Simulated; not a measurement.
# LiF (Fm-3m): I_F, q = −1, part 2 of 3

How does the lattice of LiF (Fm-3m) respond to I_F at charge −1, and which states lie at the filling edge? The model is a cell of 54 host atoms with 1 F taken out and 1 I put in.

Plane-wave PAW DFT, PBEsol and HSE06; relaxation and single points of a defect supercell at fixed charge in a uniform background.

So far: Starting point; Relaxing the atoms, PBEsol.

## 3. Relaxation, HSE06

Level of this step: plane-wave PAW DFT, HSE06; relaxation of all atoms of a supercell at fixed charge in a uniform background; PAW set soft_1.

A change of functional changes the forces, most of all where a carrier localises, so the structure is relaxed again under HSE06.

The sampling is now the zone centre alone.

qm1_M1.hrelax/input.yaml

```yaml
crystal:
  checkpoint: "../qm1_M1.relax.run"
  host: checkpoint
total_charge: -1
basis:
  ecutwfc: 420
  xc_grid: 2
hamiltonian:
  xc: hse06
  pseudopotentials: { kind: paw, paw: { folder: soft_1 } }
kpoints:
  mp_grid: { grid: [1, 1, 1] }
magnetization:
  spin_polarized: true
  initial_magnetization: 1
  spin_locking: { lock_magnetization: hard }
scf:
  occupations: { method: fixed }
  max_iter: 60
output:
  forces: true
  charged_corrections:
    epsilon: 2.09
    static_epsilon: 9.46
    defect_position: [0.5, 0.5, 0.5]
relax:
  f_tol: 0.03
  max_steps: 40
  escape_saddle: false
checkpoint:
  read: "../qm1_M1.relax.run"
  write: "../qm1_M1.hrelax.run"
  compress: false
  write_wavefunctions: true
  write_every: 100000
```

Started as:

```
$ dft run input.yaml --threads 4 --pin off --max-ram 14131MiB --backend cpu --events-out ev --progress --plain --runs-dir out
```

Numbers of over 12 decimals in the logs are rounded to 6 here.

Output:

```text
[...]
Warning: checkpoint.read: hamiltonian.xc differs: saved pbesol, current hse06; the SCF iterates under this deck's functional from the saved state
crystal.checkpoint: the structure is that of <dir>, a `relax` run, at its step 6: its result, under pbesol at a charge of -1 e; 54 atoms read, 0 with a starting moment; this deck's functional is hse06; crystal.structure_sha256 for this input is
exact exchange: scf.exx.singularity resolves to wigner_seitz, which cuts the screened interaction at the faces of the exchange supercell's Wigner-Seitz cell, so that each pair interacts once, at the shortest of its separations (the periodic images that this [...]
[...]
davidson cushion auto → on  (no smearing: the cushion is to keep the highest requested band from converging to the state above it; pin scf.eigensolver.cushion to override)
Crystal: 54 atoms, lattice volume = 434.138 Å³
Basis set: ecut = 420 eV, 8441 PW (Γ), exchange–correlation on 120×120×120 points (8 copies of the dense FFT grid, shifted against one another)
Bands: 195, of which v1, the nominal top of the filled ones, is band 141 counted from 1 (140 counted from 0)
Symmetry: 1 space group operations
[...]
k-points: 1
[...]
Starting moments: Σ|m| = 1 μB on 54 of 54 sites; this step starts from the density that it was given
[...]
iter 1 solved again at ethr=2.17e-4 eV; its pass at ethr=1.00e-1 eV (dr2=6.08e-1 eV) is discarded
[...]
SCF iter   7: F=-34122.545197 eV  HF=-34122.545197 eV  |F-HF|=6.86e-8  |Δ(HF+E_count)|=   1.98e-6  Δρ=3.05e-6 (↑2.94e-6 ↓3.05e-6)  dr2=4.92e-8  dr2_m=9.83e-9  M=1.000 μB ∫|m|=1.026 μB  ethr=4.79e-10  ⟨swp⟩=4.0  Hψ=1162  notcnv=0
SCF 1 converged in 7 iterations: F = -34122.545197 eV  dr2 = 4.92e-8
[...]
Exchange kernel: α = 0.2500, screened, ω = 0.2079 Å⁻¹, Wigner–Seitz truncation, v(0) = 756.1773 eV·Å³, q-mesh 1×1×1, nearest image of the exchange supercell L = 8.50 Å, pair-density grid 36×36×36, without the augmentation charges, whose exchange is taken in [...]
Frozen-core exchange: fock
[...]
SCF iter   7: F=-34126.162250 eV  HF=-34126.162250 eV  |F-HF|=5.78e-8  |Δ(HF+E_count)|=   8.85e-6  Δρ=4.80e-6 (↑4.80e-6 ↓3.56e-6)  dr2=2.68e-7  dr2_m=3.35e-9  M=1.000 μB ∫|m|=1.029 μB  ethr=1.58e-8  ⟨swp⟩=4.0  Hψ=1101  notcnv=0
SCF 2 stopped early in 7 iterations: F = -34126.162250 eV  dr2 = 2.68e-7
  Residual-converged pass: ⟨swp⟩=3.0  Hψ=895  notcnv=0  max |occ|·‖R‖ = 5.8e-6 eV (tolerance 6.7e-6 eV)  dr2=2.63e-7  dr2_m=3.34e-9  dr2_onsite=1.85e-8  max |Δocc| = 0.0e0
hybrid outer 1: dexx = +6.135e-2 eV, tail = 1.31e-4 eV
SCF iter   1: F=—  HF=-34126.163966 eV  |F-HF|=—  |Δ(HF+E_count)|=         —  Δρ=1.99e-5 (↑1.99e-5 ↓1.97e-5)  dr2=2.56e-6  dr2_m=7.08e-10  M=1.000 μB ∫|m|=1.029 μB  β_m=0.30  ethr=2.33e-7  ⟨swp⟩=3.0  Hψ=989  notcnv=0
[...]
SCF iter   4: F=-34126.163967 eV  HF=-34126.163967 eV  |F-HF|=3.84e-8  |Δ(HF+E_count)|=   2.38e-7  Δρ=2.93e-6 (↑2.82e-6 ↓2.93e-6)  dr2=5.22e-8  dr2_m=2.07e-11  M=1.000 μB ∫|m|=1.030 μB  ethr=1.93e-10  ⟨swp⟩=5.0  Hψ=879  notcnv=0
SCF 3 converged in 4 iterations: F = -34126.163967 eV  dr2 = 5.22e-8
[...]
hybrid outer 2: dexx = +1.015e-6 eV, tail = 1.45e-7 eV, Δε = 3.09e-3 eV (about 1.18e-4 eV left of the loop's levels), ΔF = 6.58e-4 eV/Å (tail 2.97e-4)
WARN: the filled states extend beyond the cell (their overlap across the Brillouin zone is 0.081, against 0 in a metal and nearly 1 for localised states). With one k-point a hybrid's gap, moments and forces can then be wrong. [...]
this state was not tested for a lower state beside it, because the functional holds exact exchange (a hybrid, or Hartree-Fock), whose exchange loop this test does not read (fock_operator); [...]
relax step   1: F+E_penalty+E_count = -34126.16396775 eV  Δ(F+E_penalty+E_count) = +0.000e0 eV  max|allowed force component| = 6.712e-2 eV/Å  Δτ_max = 0.0000 Å  (18 SCF iters, accepted)
[...]
relax step   2: F+E_penalty+E_count = -34126.16618881 eV  Δ(F+E_penalty+E_count) = -2.221e-3 eV  max|allowed force component| = 4.318e-2 eV/Å  Δτ_max = 0.0026 Å  (7 SCF iters, accepted)
[...]
relax step   3: F+E_penalty+E_count = -34126.17914398 eV  Δ(F+E_penalty+E_count) = -1.296e-2 eV  max|allowed force component| = 1.078e-2 eV/Å  Δτ_max = 0.0627 Å  (11 SCF iters, accepted)
hybrid SCF converged: 3 outer / 11 inner (+0 warm-up), last move |dexx| = 3.49e-9 eV, tail = 4.53e-8 eV
Magnetization: 1.0000 μB (141.0000 up, 140.0000 down)
Absolute magnetization: 1.0335 μB (∫|ρ↑−ρ↓|, with the PAW one-centre terms)
[...]
Per-site moments (μB) at R_I (Å): [(0.00527002, 0.798244), (0.00369896, 0.811862), (0.00568196, 0.782872), [... 51 left out ...]
Free energy (F): -34126.179144 eV
[...]
Internal energy: -34126.179144 eV  (E = F + TS)
E sigma→0 (E₀):  -34126.179144 eV
Fermi energy:    11.376045 (↑ 11.376045, ↓ 3.436806) eV
[...]
--- Forces (eV/Å), atoms counted from 1 ---
  atom   1  Li     0.00003208     0.00004532    -0.00000283
  atom   2  F      0.00139096    -0.00204031     0.00415510
  [... 13 atoms left out ...]
  atom  16  F      0.00859092    -0.00684245     0.00058306
  [... 11 atoms left out ...]
  atom  28  I     -0.00177218     0.00029868    -0.00202131
  atom  29  Li    -0.00229934    -0.00177398    -0.00826788
  [... 2 atoms left out ...]
  atom  32  F      0.00252449    -0.00648499     0.00881750
  atom  33  Li     0.00300144    -0.00995602     0.00290822
  [... 1 atom left out ...]
  atom  35  Li     0.01056715     0.00374136    -0.00308866
  [... 8 atoms left out ...]
  atom  44  F     -0.00644751    -0.00050097     0.00896180
  atom  45  Li    -0.00903418    -0.00321258     0.00229224
  [... 1 atom left out ...]
  atom  47  Li    -0.00332983     0.00892942    -0.00317220
  [... 3 atoms left out ...]
  atom  51  Li     0.00249949     0.00226288     0.01077573
  [... 3 atoms left out ...]
  max |Σ_I F_I| component: 2.06e-6 eV/Å
--- Charged-cell corrections in eV (Makov–Payne, q = -1.000 e, ε = 9.460) ---
[...]
E_corr1          = +0.290309  (monopole, q²α_M/2εL)
[...]
--- Band table (eV) ---
[...]
guard bands above this table: 18 of the run's 195 bands. The solve was not asked for them (output.publish_guard_bands: true or output.eigenvalues: true publishes all)
--- Relaxed structure (3 steps of the walk, 3 accepted, 0 SCFs on fresh bases) ---
  F+E_penalty+E_count = -34126.17914398 eV   max|allowed force component| = 1.078e-2 eV/Å
  atoms:
    - { symbol: Li, position: [7.944719589786569e-5, -0.000221, 0.000311] }
    - { symbol: F, position: [0.166629, 0.168119, 0.165480] }
    [... 13 atoms left out ...]
    - { symbol: F, position: [0.152740, 0.848493, 0.493577] }
    [... 11 atoms left out ...]
    - { symbol: I, position: [0.500084, 0.499634, 0.500211] }
    - { symbol: Li, position: [0.304544, 0.304009, 0.667614] }
    [... 2 atoms left out ...]
    - { symbol: F, position: [0.492111, 0.850133, 0.154107] }
    - { symbol: Li, position: [0.304706, 0.723459, 0.304398] }
    [... 1 atom left out ...]
    - { symbol: Li, position: [0.304756, 0.667756, 0.723395] }
    [... 8 atoms left out ...]
    - { symbol: F, position: [0.847521, 0.494378, 0.151476] }
    - { symbol: Li, position: [0.695626, 0.332356, 0.276352] }
    [... 1 atom left out ...]
    - { symbol: Li, position: [0.695463, 0.276449, 0.696109] }
    [... 3 atoms left out ...]
    - { symbol: Li, position: [0.695362, 0.695597, 0.332715] }
    [... 3 atoms left out ...]
```

The job ended after 2.8 min (4 threads of Arm Neoverse V1, shared host; peak memory 1.3 GiB; 11 min of CPU time).

Relaxation path:

```tsv
step	energy less that of the first step (eV)	largest force component (eV/Å)
1	0.0000	0.0671
2	-0.0022	0.0432
3	-0.0152	0.0108
```

The atoms that moved most (Å):

```tsv
atom	dx	dy	dz	length
Li33	0.047	-0.002	0.045	0.065
Li47	-0.047	0.002	-0.045	0.065
Li45	-0.002	-0.043	0.045	0.063
Li35	0.002	0.043	-0.045	0.062
Li29	-0.037	-0.036	-0.003	0.052
Li51	0.036	0.036	0.003	0.051
F26	-0.019	0.006	0.009	0.022
F30	0.019	-0.006	-0.009	0.022
```

The largest force component ends at 0.0108 eV/Å, within the tolerance of 0.03 eV/Å. The energy fell by 0.02 eV.

Neighbours of I28 at the end:

```tsv
atom	distance (Å)
Li45	2.363
Li29	2.363
Li47	2.363
Li33	2.363
Li35	2.363
Li51	2.363
F40	2.958
F12	2.958
F10	2.959
F44	2.959
F46	2.959
F16	2.959
F22	2.960
F26	2.960
F24	2.960
F30	2.961
```

## 4. Single point

This run also reports how far each state near the gap is spread, and the spin density at the nuclei.

qm1_M1.hyb/input.yaml

```yaml
crystal:
  checkpoint: "../qm1_M1.hrelax.run"
  host: checkpoint
total_charge: -1
basis:
  ecutwfc: 420
  xc_grid: 2
hamiltonian:
  xc: hse06
  pseudopotentials: { kind: paw, paw: { folder: soft_1 } }
kpoints:
  mp_grid: { grid: [1, 1, 1] }
magnetization:
  spin_polarized: true
  initial_magnetization: 1
  spin_locking: { lock_magnetization: hard }
scf:
  occupations: { method: fermi_dirac, width: 0.01 }
  max_iter: 60
output:
  forces: true
  charged_corrections:
    epsilon: 2.09
    static_epsilon: 9.46
    defect_position: [0.5, 0.5, 0.5]
  eigenvalues: true
  eigenstates: { localisation: true }
  populations: true
  efg: {}
  write_density: true
  write_potential: true
  volumetric_format: npy
checkpoint:
  read: "../qm1_M1.hrelax.run"
  write: "../qm1_M1.hyb.run"
  compress: false
  write_wavefunctions: false
  write_every: 100000
```

Output:

```text
[...]
Warning: checkpoint.read: where the exact-exchange loop starts from the saved orbitals it accepts no state on its first cycle, because this run fills its levels by another recipe than the state's run did (scf.occupations, or the total moment that [...]
[...]
I: output.efg is read without spin–orbit coupling, which moves field gradients at and beside such atoms by some per cent and up to a factor of two; PAW files take it under magnetization.noncollinear and magnetization.spin_orbit
[...]
Crystal: 54 atoms, lattice volume = 434.138 Å³
Basis set: ecut = 420 eV, 8441 PW (Γ), exchange–correlation on 120×120×120 points (8 copies of the dense FFT grid, shifted against one another)
Bands: 195, of which v1, the nominal top of the filled ones, is band 141 counted from 1 (140 counted from 0)
Symmetry: 1 space group operations
[...]
k-points: 1
[...]
--- Charged-cell corrections in eV (Makov–Payne, q = -1.000 e, ε = 2.090 of the electrons, 9.460 with the ions) ---
[...]
E_corr1          = +1.314032  (monopole, q²α_M/2εL)
  F Makov-Payne    = n/a  (the rows are of the electrons' constant alone; dft place-levels tells what screens the charge)
[...]
--- Band table (eV) ---
[...]
--- Löwdin populations: 54 sites ---
  site symbol       q [e]    m [muB]
     0     Li      2.2532     0.0442
     1      F      7.7507     0.0092
  [... 13 atoms left out ...]
    15      F      7.7567     0.0075
  [... 11 atoms left out ...]
    27      I     17.4690     0.0203
    28     Li      2.2570     0.0181
  [... 2 atoms left out ...]
    31      F      7.7566     0.0075
    32     Li      2.2570     0.0181
  [... 1 atom left out ...]
    34     Li      2.2569     0.0180
  [... 8 atoms left out ...]
    43      F      7.7568     0.0076
    44     Li      2.2570     0.0181
  [... 1 atom left out ...]
    46     Li      2.2569     0.0180
  [... 3 atoms left out ...]
    50     Li      2.2570     0.0181
  [... 3 atoms left out ...]
  spilling = 0.004983 (of n_electrons = 281.000000)
[key lines of the parts left out:]
Magnetization: 1.0000 μB (141.0000 up, 140.0000 down)
Free energy (F): -34126.179144 eV
Fermi energy:    11.651064 (↑ 11.971977, ↓ 7.683661) eV
```

It took 70 s on 4 threads; peak memory 1.3 GiB; 4.4 min of CPU time.

In the SCF lines HF is the Harris–Foulkes energy and dr2 the Hartree energy of the density residual, in eV; the loop may stop once dr2 is under the threshold and the program's other checks hold. Hψ counts applications of the Hamiltonian.

From eigenstates.tsv, first k-point; energies on the run's zero. The participation number counts the atoms that a state is spread over, of 54; bands count from 0.

```tsv
spin	band	energy (eV)	occupation	participation	largest share on	share
down	134	0.075	1.00	18.2	F48	0.10
down	135	0.075	1.00	18.5	F4	0.09
down	136	0.082	1.00	23.5	F24	0.06
down	137	3.424	1.00	3.4	I28	0.52
down	138	3.425	1.00	3.4	I28	0.52
down	139	3.437	1.00	3.4	I28	0.52
down	140	11.926	0.00	52.5	F6	0.02
down	141	12.706	0.00	30.1	I28	0.08
down	142	12.706	0.00	30.2	I28	0.08
down	143	12.801	0.00	35.0	I28	0.08
down	144	13.315	0.00	40.5	F50	0.04
up	135	0.068	1.00	18.5	F4	0.09
up	136	0.075	1.00	23.5	F24	0.06
up	137	3.417	1.00	3.4	I28	0.52
up	138	3.418	1.00	3.4	I28	0.52
up	139	3.430	1.00	3.4	I28	0.52
up	140	11.376	1.00	52.1	F6	0.02
up	141	12.574	0.00	31.3	I28	0.08
up	142	12.575	0.00	31.3	I28	0.08
up	143	12.670	0.00	36.3	I28	0.07
up	144	13.099	0.00	40.0	F50	0.05
up	145	13.100	0.00	40.7	Li31	0.04
```

Under HSE06 at the zone centre alone, the highest filled state is spin up, spread over 52 of 54 atoms, and the lowest empty one, 0.55 eV above it, is spin down, spread over 53 of 54 atoms.

Löwdin populations of the atoms near the centre, and their excess over far atoms of the same element, which can also hold differences between inequivalent host sites (the log counts sites from 0):

```tsv
atom	distance from the centre (Å)	electrons	excess
I28	0.00	17.469	-
Li33	2.36	2.257	0.016
Li51	2.36	2.257	0.016
Li35	2.36	2.257	0.016
Li45	2.36	2.257	0.016
Li29	2.36	2.257	0.016
Li47	2.37	2.257	0.016
F16	2.96	7.757	0.006
```

The largest moments in the atoms' spheres: Li9 0.01, Li17 0.01, I28 0.01, Li7 0.01, Li3 0.01, Li15 0.01 μB.

Contact couplings A = (2/3) μ0 ge μB gN μN ρs / (2S h), for each element's most abundant magnetic isotope:

```tsv
atom	isotope	distance from the centre (Å)	contact spin density (e/Å³)	A (MHz)
F38	19F	4.07	1.38	860.1
F14	19F	4.07	1.38	859.8
F6	19F	4.08	1.38	859.6
F50	19F	4.07	1.38	859.4
F18	19F	4.07	1.38	857.3
F42	19F	4.08	1.38	857.3
F2	19F	4.90	1.06	661.7
F52	19F	4.90	1.06	661.3
F48	19F	4.90	1.06	660.7
F8	19F	4.90	1.06	660.4
```

Spin density in the ac plane at fractional y = 0.500, through the centre, with atoms of F and I within 0.45 Å of it.

Values in units of 1e-2 e/Å³, 13 rows by 16 columns, each cell a mean:
```
 0.0  0.0  0.1  0.2  0.3  0.3  0.1  0.0  0.0  0.1  0.2  0.2  0.1  0.1  0.2  0.2
 0.1  0.2  0.7  0.1  0.2  0.2  0.0  0.3  0.7  0.1  0.2  0.1  0.2  0.8  0.1  0.2
 0.3  0.1  0.3  0.3  0.0  0.1  0.1  0.1  0.4  0.0  0.2  0.3  0.1  0.9  0.3  0.1
 0.4  0.4  0.2  0.1  0.0  0.0  0.0  0.0  0.0  0.1  0.3  0.4  0.3  0.1  0.0  0.1
 0.2  0.2  0.2  0.2  0.1  0.0  0.0  0.1  0.0  0.1  0.2  0.3  0.2  0.2  0.2  0.2
 0.1  0.0  0.2  0.1  0.1  0.0  0.2  0.1  0.1  0.1  0.1  0.1  0.0  0.1  0.1  0.1
 0.1  0.2  0.9  0.3  0.0  0.0  0.1  0.0 -0.2  0.2  0.0  0.0  0.1  0.8  0.5  0.0
 0.1  0.1  0.1  0.0  0.1  0.1  0.0  0.1  0.1  0.2  0.0  0.0  0.1  0.1  0.0  0.0
 0.2  0.2  0.2  0.3  0.4  0.3  0.2  0.0  0.0  0.0  0.0  0.1  0.2  0.3  0.3  0.3
 0.2  0.0  0.1  0.2  0.4  0.4  0.1  0.0  0.0  0.0  0.1  0.0  0.0  0.1  0.3  0.4
 0.2  0.1  1.2  0.6  0.1  0.3  0.1  0.4  0.5  0.0  0.1  0.1  0.1  0.7  0.2  0.2
 0.2  0.1  0.2  0.3  0.0  0.2  0.1  0.2  0.5  0.0  0.2  0.3  0.1  0.2  0.4  0.0
 0.1  0.2  0.2  0.2  0.2  0.2  0.2  0.1  0.0  0.1  0.2  0.3  0.3  0.2  0.1  0.0
```
Columns run along a (8.5 Å), rows up along c (8.5 Å). Atoms in or near the plane, at fractional coordinates: F at (0.17, 0.17), F at (0.15, 0.51), F at (0.15, 0.85), F at (0.51, 0.15), I at (0.50, 0.50), F at (0.49, 0.85), F at (0.85, 0.15), F at (0.85, 0.49), F at (0.83, 0.83).

Valence density in the ac plane at fractional y = 0.500, through the centre, with atoms of F and I within 0.45 Å of it. It is the smooth field of the valence electrons, not physical close to the nuclei.

Values in e/Å³, 13 rows by 16 columns, each cell a mean:
```
 0  1  1  0  0  0  1  1  1  0  0  0  1  0  0  0
 0  3  9  3  0  0  1  7  7  1  0  0  4  7  2  0
 0  1  4  4  1  0  0  2  5  2  0  0  2  7  4  0
 0  0  0  0  0  0  0  0  0  0  0  0  0  1  1  0
 0  0  0  0  0  0  1  1  0  0  0  0  0  0  0  0
 0  3  4  1  0  0  2  6  4  1  0  0  2  4  1  0
 0  2  9  5  0  0  1  8 12  4  0  0  2  9  6  1
 0  0  1  1  0  0  0  1  4  2  1  0  0  1  2  1
 0  0  0  0  0  0  0  0  0  0  0  0  0  0  0  0
 0  1  2  1  0  0  0  1  0  0  0  0  1  1  0  0
 0  2  9  6  1  0  1  5  7  1  0  0  3  8  3  0
 0  0  2  4  1  0  0  2  7  3  0  0  1  5  5  1
 0  0  0  0  0  0  0  0  0  1  0  0  0  0  1  0
```
Columns run along a (8.5 Å), rows up along c (8.5 Å). Atoms in or near the plane, at fractional coordinates: F at (0.17, 0.17), F at (0.15, 0.51), F at (0.15, 0.85), F at (0.51, 0.15), I at (0.50, 0.50), F at (0.49, 0.85), F at (0.85, 0.15), F at (0.85, 0.49), F at (0.83, 0.83).

(Continued in part 3 of 3.)

[Logs are printed without paths, hosts, clocks, repeated set-up lines and the standing remarks that a program may print on its own settings, such as how far it seeks lower states.]

[Hosts, paths, dates, database ids (printed as entryN), source tags and the programs' standing remarks are cut or masked in the printed files.]

[A defect's name tells the site on which it was built; relaxed atoms can leave that site.]

[For some hosts the program warned that the k-mesh of the response run may be too coarse for force constants and the static dielectric constant; such warnings are not shown here.]
